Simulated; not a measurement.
# Direct or indirect: WSO sheet (P3m1)

```xyz
3
Lattice="3.0054 0.0000 0.0000 1.5027 2.6028 0.0000 0.0000 0.0000 29.4700" Properties=species:S:1:pos:R:3 pbc="T T T"
W     1.5027    0.8676    9.7160
S     0.0000    0.0000    8.0809
O     0.0000    0.0000   10.8817
```

Method: PBE, independent particles, without spin-orbit coupling, line width 0.15 eV (Gaussian). The band structure gives a fundamental gap of 1.55 eV. The spectrum of vertical transitions near the edge:

| E (eV) | absorbance (%), E ∥ xy |
| --- | --- |
| 1.08 | 0.00 |
| 1.20 | 0.00 |
| 1.32 | 0.00 |
| 1.44 | 0.00 |
| 1.56 | 0.00 |
| 1.68 | 0.00 |
| 1.80 | 0.00 |
| 1.92 | 0.00 |
| 2.04 | 0.05 |
| 2.16 | 0.68 |
| 2.28 | 3.42 |
| 2.40 | 7.58 |
| 2.52 | 10.48 |
| 2.64 | 11.55 |
| 2.76 | 12.01 |
| 2.88 | 12.60 |
| 3.00 | 12.97 |
| 3.12 | 13.72 |
| 3.24 | 14.95 |
| 3.36 | 14.76 |
| 3.48 | 12.39 |
| 3.60 | 10.13 |

(1) Is the gap direct or indirect, and about where do vertical transitions set in?

Answers

(1) Indirect, by the band path, whose least direct gap is 2.33 eV. The curves fit this: they stay near zero above 1.55 eV and rise only from about 2.3 eV, though a forbidden direct transition would look alike. Lines are broadened by 0.15 eV, which spreads the edge, and phonons, which would give weak absorption from the fundamental gap up, are left out.

Note: cells built here by substitution need not match a known phase.

What the underlying runs cost (PBE, WSO, 3 atoms, k-mesh 9×9×1, cutoff 420 eV), all on 4 threads of Arm Neoverse V2, shared host:

| run | dense mesh | wall time |
| --- | --- | --- |
| cell relaxation | – | 9.8 s |
| SCF and bands | – | 3.9 s |
| SCF and optical response | 21×21×1 | 37 s |

[Logs are printed without paths, hosts, clocks, repeated set-up lines and the standing remarks that a program may print on its own settings, such as how far it seeks lower states.]
